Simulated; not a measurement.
## Charge state −1 of Au_C in C (Fd-3m)

Aim: the structure, spin and electronic states of Au_C in C (Fd-3m) with charge −1. The model is a cell of 128 host atoms with 1 C taken out and 1 Au put in.

Calculated with an electronic-structure code; plane-wave PAW DFT, PBEsol; relaxation and single points of a defect supercell at fixed charge in a uniform background.

## 1. Starting point

The cell holds 128 atoms: 127 C and 1 Au. Its edges and angles: a = 10.052 Å, b = 10.052 Å, c = 10.052 Å, α = 60.0°, β = 60.0°, γ = 60.0°. It derives from C (space group Fd-3m). Nearest the centre at fractional (0.500, 0.500, 0.500): Au85 at 0.00 Å, C86 at 1.54 Å, C54 at 1.54 Å, C78 at 1.54 Å, C84 at 1.54 Å, C53 at 2.51 Å, C55 at 2.51 Å, C83 at 2.51 Å. The cell carries charge −1.

Screening for the image-charge correction: ε∞ = 5.87, ε0 = 5.87, from a response run on this crystal (DFPT, PBEsol) at that run's own cell.

The cell's shortest repeat is 10.1 Å.

## 2. Relaxing the atoms, PBEsol

Each atom starts 0.05 Å or so off its site in a random direction: a symmetric start keeps its symmetry, and would miss off-centre moves and Jahn–Teller distortions. Forces are taken at one point at (¼, ¼, ¼). The cell holds 1 electron more than the neutral one, with a uniform background that keeps it neutral on the whole.

qm1.relax/input.yaml

```yaml
crystal:
  lattice:
    - [0.0, 1.77688093, 1.77688093]
    - [1.77688093, 0.0, 1.77688093]
    - [1.77688093, 1.77688093, 0.0]
  atoms:
    - { symbol: C, position: [0.0, 0.0, 0.0] }
    - { symbol: C, position: [0.25, 0.25, 0.25] }
  supercell: [4, 4, 4]
  defects: [{ substitution: { at: 84, symbol: Au } }]
total_charge: -1
basis:
  ecutwfc: 420
  xc_grid: 2
hamiltonian:
  xc: pbesol
  pseudopotentials: { kind: paw, paw: { folder: soft_1 }, xc_functional: pbe }
kpoints:
  mp_grid: { grid: [1, 1, 1], shift: [0.25, 0.25, 0.25] }
scf:
  occupations: { method: fixed }
  max_iter: 80
output:
  forces: true
  charged_corrections: { epsilon: 5.87, static_epsilon: 5.87 }
relax:
  f_tol: 0.02
  max_steps: 80
  random_displacement: { amplitude: 0.05, seed: 7937 }
checkpoint:
  write: "../qm1.relax.run"
  compress: false
  write_wavefunctions: true
  write_every: 100000
```

On the command line:

```bash
$ dft run input.yaml --threads 4 --pin off --max-ram 7536MiB --backend cpu --events-out ev --progress --plain --runs-dir out
```

Numbers of over 12 decimals in the logs are rounded to 6 here.

What it wrote:

```text
[... repeated set-up lines and file paths are left out, and long positions are rounded to six places ...]
Engine: dft, x86_64-unknown-linux-gnu
Pseudopotentials: kind: paw
Pseudopotential: C, paw, valence charge 4, recommended cutoff 420 eV (normal), soft_1/C.paw
Pseudopotential: Au, paw, valence charge 19, recommended cutoff 420 eV (normal), soft_1/Au.paw
Functional definition: PBEsol
  exchange = pbesol_x
  correlation = pbesol_c
Crystal: 128 atoms, lattice volume = 718.100 Å³
Basis set: ecut = 420 eV, 14163 PW (Γ), exchange–correlation on 144×144×144 points (8 copies of the dense FFT grid, shifted against one another)
Bands: 392, of which v1, the nominal top of the filled ones, is band 264 counted from 1 (263 counted from 0)
Symmetry: 1 space group operations
k-points: 1
Non-local potential: C, projectors of the file, l = 0: 2, l = 1: 2, l = 2: 1
Non-local potential: Au, projectors of the file, l = 0: 3, l = 1: 2, l = 2: 2, l = 3: 1
PAW form: soft (Blöchl's): semilocal exchange-correlation on the pseudo side does not see the compensation charge
PAW frozen core: C, regenerated for the run's functional, and the local potential with it (the file was generated under x = pbe(κ = 0.804, μ = 0.219515), c = pbe(β = 0.066725))
PAW frozen core: Au, regenerated for the run's functional, and the local potential with it (the file was generated under x = pbe(κ = 0.804, μ = 0.219515), c = pbe(β = 0.066725))
PAW one-centre angular grid: C, 110 points (default); XC on 64 Gauss nodes
PAW one-centre angular grid: Au, 590 points (default); XC on 64 Gauss nodes
Initial density: superposition of atomic densities (chi_scale 0.1, normalization cell, long waves kept (reshape's long-wave potential 0.01 eV rms))
Initial wavefunctions: pseudopotential atomic-orbital guess
Functional: x = pbesol(κ = 0.804, μ = 0.123457), c = pbesol(β = 0.046)
SCF iter   1: F=—  HF=-44312.581061 eV  |F-HF|=—  |Δ(HF+E_count)|=         —  Δρ=1.48e-1  dr2=1.22e2  ethr=3.10e-3  ⟨swp⟩=4.0  Hψ=1323  notcnv=0  defer=121
preconditioner: auto → Resta (q_TF=auto, 2.592 Å⁻¹)  ε∞=4.4  [insulator: Δε(μ)=0.180 eV  Ē_g=17.172 eV  n_scr=180 (ndim 8)  ℏωp=31.6 eV  f_vac=0.000  ε∞_Penn≈4.4]
SCF iter   2: F=—  HF=-44280.250163 eV  |F-HF|=—  |Δ(HF+E_count)|=    3.23e1  Δρ=7.72e-2  dr2=3.11e1  ethr=3.10e-3  ⟨swp⟩=5.0  Hψ=675  notcnv=0  defer=125
SCF iter   3: F=—  HF=-44269.605993 eV  |F-HF|=—  |Δ(HF+E_count)|=    1.06e1  Δρ=2.42e-2  dr2=6.50e0  ethr=3.10e-3  ⟨swp⟩=3.0  Hψ=672  notcnv=0  defer=126
SCF iter   4: F=—  HF=-44268.632755 eV  |F-HF|=—  |Δ(HF+E_count)|=   9.73e-1  Δρ=1.09e-2  dr2=9.18e-1  ethr=1.23e-3  ⟨swp⟩=3.0  Hψ=668  notcnv=0  defer=125
SCF iter   5: F=—  HF=-44268.509527 eV  |F-HF|=—  |Δ(HF+E_count)|=   1.23e-1  Δρ=5.23e-3  dr2=1.66e-1  ethr=1.74e-4  ⟨swp⟩=3.0  Hψ=454  notcnv=0  defer=126
SCF iter   6: F=—  HF=-44268.525677 eV  |F-HF|=—  |Δ(HF+E_count)|=   1.61e-2  Δρ=4.83e-3  dr2=1.78e-1  ethr=3.14e-5  ⟨swp⟩=3.0  Hψ=385  notcnv=0  defer=126
SCF iter   7: F=—  HF=-44268.537831 eV  |F-HF|=—  |Δ(HF+E_count)|=   1.22e-2  Δρ=7.73e-3  dr2=4.82e-1  ethr=3.14e-5  ⟨swp⟩=3.0  Hψ=276  notcnv=0  defer=126  recentre
SCF iter   8: F=—  HF=-44268.525890 eV  |F-HF|=—  |Δ(HF+E_count)|=   1.19e-2  Δρ=2.18e-3  dr2=3.76e-2  ethr=3.14e-5  ⟨swp⟩=2.0  Hψ=274  notcnv=0  defer=122
SCF iter   9: F=—  HF=-44268.524651 eV  |F-HF|=—  |Δ(HF+E_count)|=   1.24e-3  Δρ=7.19e-4  dr2=3.62e-3  ethr=7.12e-6  ⟨swp⟩=2.0  Hψ=272  notcnv=0  defer=122
SCF iter  10: F=—  HF=-44268.524186 eV  |F-HF|=—  |Δ(HF+E_count)|=   4.66e-4  Δρ=1.37e-3  dr2=1.56e-2  ethr=6.86e-7  ⟨swp⟩=2.0  Hψ=437  notcnv=0  defer=121
SCF iter  11: F=—  HF=-44268.523820 eV  |F-HF|=—  |Δ(HF+E_count)|=   3.66e-4  Δρ=8.23e-4  dr2=5.32e-3  ethr=6.86e-7  ⟨swp⟩=2.0  Hψ=273  notcnv=0  defer=121
SCF iter  12: F=—  HF=-44268.523644 eV  |F-HF|=—  |Δ(HF+E_count)|=   1.76e-4  Δρ=1.27e-4  dr2=1.34e-4  ethr=6.86e-7  ⟨swp⟩=2.0  Hψ=272  notcnv=0  defer=121
SCF iter  13: F=—  HF=-44268.523639 eV  |F-HF|=—  |Δ(HF+E_count)|=   4.90e-6  Δρ=9.89e-5  dr2=7.50e-5  ethr=2.54e-8  ⟨swp⟩=2.0  Hψ=402  notcnv=0  defer=121
SCF iter  14: F=—  HF=-44268.523637 eV  |F-HF|=—  |Δ(HF+E_count)|=   2.06e-6  Δρ=4.83e-5  dr2=1.87e-5  ethr=1.42e-8  ⟨swp⟩=1.0  Hψ=271  notcnv=0  defer=121
SCF iter  15: F=-44268.523636 eV  HF=-44268.523636 eV  |F-HF|=2.37e-7  |Δ(HF+E_count)|=   8.96e-7  Δρ=6.50e-6  dr2=2.94e-7  ethr=1.89e-9  ⟨swp⟩=4.0  Hψ=925  notcnv=0
SCF 1 converged in 15 iterations: F = -44268.523636 eV  dr2 = 2.94e-7
  greatest PAW one-centre occupation: 1.004 electrons in one spin orbital (limit 2), on the Au atom at site 84 (counted from 0), in its partial waves of l = 1
relax step   1: F+E_penalty+E_count = -44268.52363597 eV  Δ(F+E_penalty+E_count) = +0.000e0 eV  max|allowed force component| = 2.839e1 eV/Å  Δτ_max = 0.0000 Å  (15 SCF iters, dr2 threshold 1.00e-5 eV, accepted)
[... the SCF cycles and remarks between the steps are left out from here to the last step ...]
relax step   2: F+E_penalty+E_count = -44291.59161655 eV  Δ(F+E_penalty+E_count) = -2.307e1 eV  max|allowed force component| = 1.060e1 eV/Å  Δτ_max = 0.1945 Å  (7 SCF iters, dr2 threshold 1.00e-4 eV, accepted)
relax step   3: F+E_penalty+E_count = -44297.29287675 eV  Δ(F+E_penalty+E_count) = -5.701e0 eV  max|allowed force component| = 6.180e0 eV/Å  Δτ_max = 0.2000 Å  (6 SCF iters, dr2 threshold 1.00e-4 eV, accepted)
relax step   4: F+E_penalty+E_count = -44299.77706579 eV  Δ(F+E_penalty+E_count) = -2.484e0 eV  max|allowed force component| = 1.929e0 eV/Å  Δτ_max = 0.1489 Å  (7 SCF iters, dr2 threshold 1.00e-4 eV, accepted)
relax step   5: F+E_penalty+E_count = -44299.94390545 eV  Δ(F+E_penalty+E_count) = -1.668e-1 eV  max|allowed force component| = 9.770e-1 eV/Å  Δτ_max = 0.1233 Å  (9 SCF iters, dr2 threshold 1.00e-4 eV, accepted)
relax step   6: F+E_penalty+E_count = -44298.82194477 eV  Δ(F+E_penalty+E_count) = +1.122e0 eV  max|allowed force component| = 4.496e0 eV/Å  Δτ_max = 0.2000 Å  (6 SCF iters, dr2 threshold 9.30e-5 eV, rejected (line search))
relax step   7: F+E_penalty+E_count = -44300.07760092 eV  Δ(F+E_penalty+E_count) = -1.337e-1 eV  max|allowed force component| = 2.306e-1 eV/Å  Δτ_max = 0.0478 Å  (10 SCF iters, accepted)
relax step   8: F+E_penalty+E_count = -44300.08388315 eV  Δ(F+E_penalty+E_count) = -6.282e-3 eV  max|allowed force component| = 1.238e-1 eV/Å  Δτ_max = 0.0132 Å  (7 SCF iters, dr2 threshold 3.32e-6 eV, accepted)
relax step   9: F+E_penalty+E_count = -44300.08516441 eV  Δ(F+E_penalty+E_count) = -1.281e-3 eV  max|allowed force component| = 5.082e-2 eV/Å  Δτ_max = 0.0052 Å  (6 SCF iters, dr2 threshold 9.57e-7 eV, accepted)
relax step  10: F+E_penalty+E_count = -44300.08537734 eV  Δ(F+E_penalty+E_count) = -2.129e-4 eV  max|allowed force component| = 2.716e-2 eV/Å  Δτ_max = 0.0024 Å  (6 SCF iters, dr2 threshold 4.36e-7 eV, accepted)
SCF iter   1: F=—  HF=-44300.086122 eV  |F-HF|=—  |Δ(HF+E_count)|=         —  Δρ=7.68e-5  dr2=3.47e-5  ethr=2.36e-7  ⟨swp⟩=4.0  Hψ=589  notcnv=0  defer=121
SCF iter   2: F=—  HF=-44300.085422 eV  |F-HF|=—  |Δ(HF+E_count)|=   7.00e-4  Δρ=3.69e-5  dr2=5.67e-6  ethr=6.57e-9  ⟨swp⟩=2.0  Hψ=663  notcnv=0  defer=121
SCF iter   3: F=—  HF=-44300.085420 eV  |F-HF|=—  |Δ(HF+E_count)|=   1.16e-6  Δρ=2.43e-5  dr2=5.50e-6  ethr=1.07e-9  ⟨swp⟩=2.0  Hψ=535  notcnv=0  defer=121
SCF iter   4: F=—  HF=-44300.085420 eV  |F-HF|=—  |Δ(HF+E_count)|=   4.49e-7  Δρ=1.11e-5  dr2=1.23e-6  ethr=1.04e-9  ⟨swp⟩=2.0  Hψ=324  notcnv=0  defer=121
SCF iter   5: F=-44300.085420 eV  HF=-44300.085420 eV  |F-HF|=6.18e-8  |Δ(HF+E_count)|=   9.45e-8  Δρ=3.60e-6  dr2=8.66e-8  ethr=1.89e-11  ⟨swp⟩=3.0  Hψ=1128  notcnv=0
SCF 11 converged in 5 iterations: F = -44300.085420 eV  dr2 = 8.66e-8
relax step  11: F+E_penalty+E_count = -44300.08541985 eV  Δ(F+E_penalty+E_count) = -4.251e-5 eV  max|allowed force component| = 1.114e-2 eV/Å  Δτ_max = 0.0015 Å  (5 SCF iters, accepted)
NSCF: frozen V_eff on 1 k-points
the band table was solved once a step of the walk had ended and its energy, with any forces and stress, was formed, with the checks that follow a solve (1791 applications of the Hamiltonian). They found nothing against the state; [...]
SCF converged after 5 iterations
Free energy (F): -44300.085420 eV
Harris-Foulkes:  -44300.085420 eV  (|F-HF|=6.18e-8)
Internal energy: -44300.085420 eV  (E = F + TS)
E sigma→0 (E₀):  -44300.085420 eV
Fermi energy:    16.635334 eV
--- Per-component energies (eV) ---
  E_band       = 2145.888871
  E_kinetic    = 12114.084865
  E_local      = -9649.545518  (includes V_loc(G=0)·N_el)
  E_nonlocal   = 3028.581661
  E_hartree    = 2909.963820
  E_xc         = -6272.311095
  E_vxc        = -7768.794015  (∫ρ·V_xc dr)
  E_paw        = -21799.955759  (= ΣΔE_a)
  E_vpaw       = -1398.370112  (= ΣTr[D̂ρ^β])
  E_aug_tail   = 0.004112  (compensation charges beyond the density's cutoff)
  E_ewald      = -24633.896796
  E_core_change = 2.989289  (= ΣΔE_core)
  E_smearing   = -0.000000  (= −TS)
  E_closure    = -0.000000  (closes the sum)
  E_deformation_potential = -22.235186  (in the stress; not in F)
  Σ components = -44300.085420   (vs F -44300.085420, Δ=0.00e0)
--- Forces (eV/Å), atoms counted from 1 ---
  atom   1  C      0.00019349    -0.00022764    -0.00022782
  atom   2  C     -0.00024922     0.00014324    -0.00002451
  [... 50 atoms left out ...]
  atom  53  C     -0.00091352     0.00137604    -0.00043041
  atom  54  C      0.00722505     0.00738629    -0.00515457
  atom  55  C      0.00000352    -0.00225514    -0.00223365
  [... 5 atoms left out ...]
  atom  61  C      0.00013498     0.00050184    -0.00050610
  [... 16 atoms left out ...]
  atom  78  C     -0.00052714     0.00287456     0.00453494
  atom  79  C      0.00042021    -0.00084919     0.00076639
  [... 4 atoms left out ...]
  atom  84  C     -0.00649275     0.01114667     0.00482750
  atom  85  Au     0.00076301    -0.00849388    -0.00493746
  atom  86  C     -0.00526018    -0.00217454    -0.00684713
  atom  87  C     -0.00001835     0.00075067     0.00077821
  [... 41 atoms left out ...]
  max |Σ_I F_I| component: 3.01e-4 eV/Å
--- Charged-cell corrections in eV (Makov–Payne, q = -1.000 e, ε = 5.870) ---
  F (periodic)     = -44300.085420  (uncorrected; the corrections below are reported, never added to it)
  E_corr1          = +0.395605  (monopole, q²α_M/2εL)
  F Makov-Payne    = -44299.689815  (F + E_corr1; no measured alignment; for a localised charge, not one spread in a band: unchecked)
  no potential alignment in this run, which stands beside a crystal: run the host's input off dft write-host-input, and read the two finished runs by dft place-levels (neither reads a slab, a wire or a sheet, whose cell leaves a vacuum)
--- Band table (eV) ---
  k-point 0: bands = ["-91.5405", "-43.1330", "-43.0504", "-42.8893", [... 384 left out ...] "24.8399", "24.8428", "24.8635", "24.9057"]
--- Relaxed structure (11 steps of the walk, 10 accepted, 0 SCFs on fresh bases) ---
  F+E_penalty+E_count = -44300.08541985 eV   max|allowed force component| = 1.114e-2 eV/Å
  atoms:
    - { symbol: C, position: [0.000276, -0.000793, 0.000169] }
    - { symbol: C, position: [0.063051, 0.061359, 0.062946] }
    [... 50 atoms left out ...]
    - { symbol: C, position: [0.244092, 0.499034, 0.504142] }
    - { symbol: C, position: [0.270477, 0.571183, 0.583756] }
    - { symbol: C, position: [0.239277, 0.500596, 0.758552] }
    [... 5 atoms left out ...]
    - { symbol: C, position: [0.244995, 0.750840, 0.503994] }
    [... 16 atoms left out ...]
    - { symbol: C, position: [0.571795, 0.271061, 0.571722] }
    - { symbol: C, position: [0.499412, 0.244333, 0.751822] }
    [... 4 atoms left out ...]
    - { symbol: C, position: [0.583867, 0.571221, 0.270309] }
    - { symbol: Au, position: [0.501617, 0.500417, 0.501447] }
    - { symbol: C, position: [0.574835, 0.583921, 0.574728] }
    - { symbol: C, position: [0.500470, 0.503844, 0.752707] }
    [... 41 atoms left out ...]
```

Wall time 87 s (4 threads of Intel Xeon Platinum 8488C (Sapphire Rapids), shared host); peak memory 2 GiB.

Step by step:

| step | energy less that of the first step (eV) | largest force component (eV/Å) |
| --- | --- | --- |
| 1 | 0.0000 | 28.3864 |
| 2 | -23.0680 | 10.6004 |
| 3 | -28.7692 | 6.1797 |
| 4 | -31.2534 | 1.9286 |
| 5 | -31.4203 | 0.9770 |
| 6 | -30.2983 | 4.4964 |
| 7 | -31.5540 | 0.2306 |
| 8 | -31.5602 | 0.1238 |
| 9 | -31.5615 | 0.0508 |
| 10 | -31.5617 | 0.0272 |
| 11 | -31.5618 | 0.0111 |

Relaxation step 6 was tried and not accepted.

The atoms that moved most (Å, from the sites as typed, ahead of the random displacement, the mean shift of all atoms taken out):

| atom | dx | dy | dz | length |
| --- | --- | --- | --- | --- |
| C86 | 0.243 | 0.171 | 0.243 | 0.383 |
| C84 | -0.234 | -0.152 | 0.217 | 0.354 |
| C54 | 0.216 | -0.152 | -0.234 | 0.353 |
| C78 | -0.225 | 0.128 | -0.226 | 0.344 |
| C93 | 0.070 | 0.022 | 0.070 | 0.102 |
| C115 | -0.069 | -0.019 | 0.069 | 0.099 |
| C55 | 0.069 | -0.019 | -0.069 | 0.099 |
| C77 | -0.068 | 0.008 | -0.068 | 0.097 |

The largest force component ends at 0.0111 eV/Å, within the tolerance of 0.02 eV/Å. The energy fell by 31.56 eV, counted from the randomly displaced start.

Neighbours of Au85 at the end:

| atom | distance (Å) |
| --- | --- |
| C78 | 1.885 |
| C86 | 1.889 |
| C84 | 1.898 |
| C54 | 1.898 |
| C117 | 2.537 |
| C87 | 2.537 |
| C109 | 2.546 |
| C79 | 2.546 |
| C91 | 2.548 |
| C61 | 2.549 |
| C83 | 2.582 |
| C53 | 2.582 |
| C93 | 2.588 |

[end of part 1 of 2]

[Logs are printed without paths, hosts, clocks, repeated set-up lines and the standing remarks that a program may print on its own settings, such as how far it seeks lower states.]

[Hosts, paths, dates, database ids (printed as entryN), source tags and the programs' standing remarks are cut or masked in the printed files.]

[A defect's name tells the site on which it was built; relaxed atoms can leave that site.]

[For some hosts the program warned that the k-mesh of the response run may be too coarse for force constants and the static dielectric constant; such warnings are not shown here.]
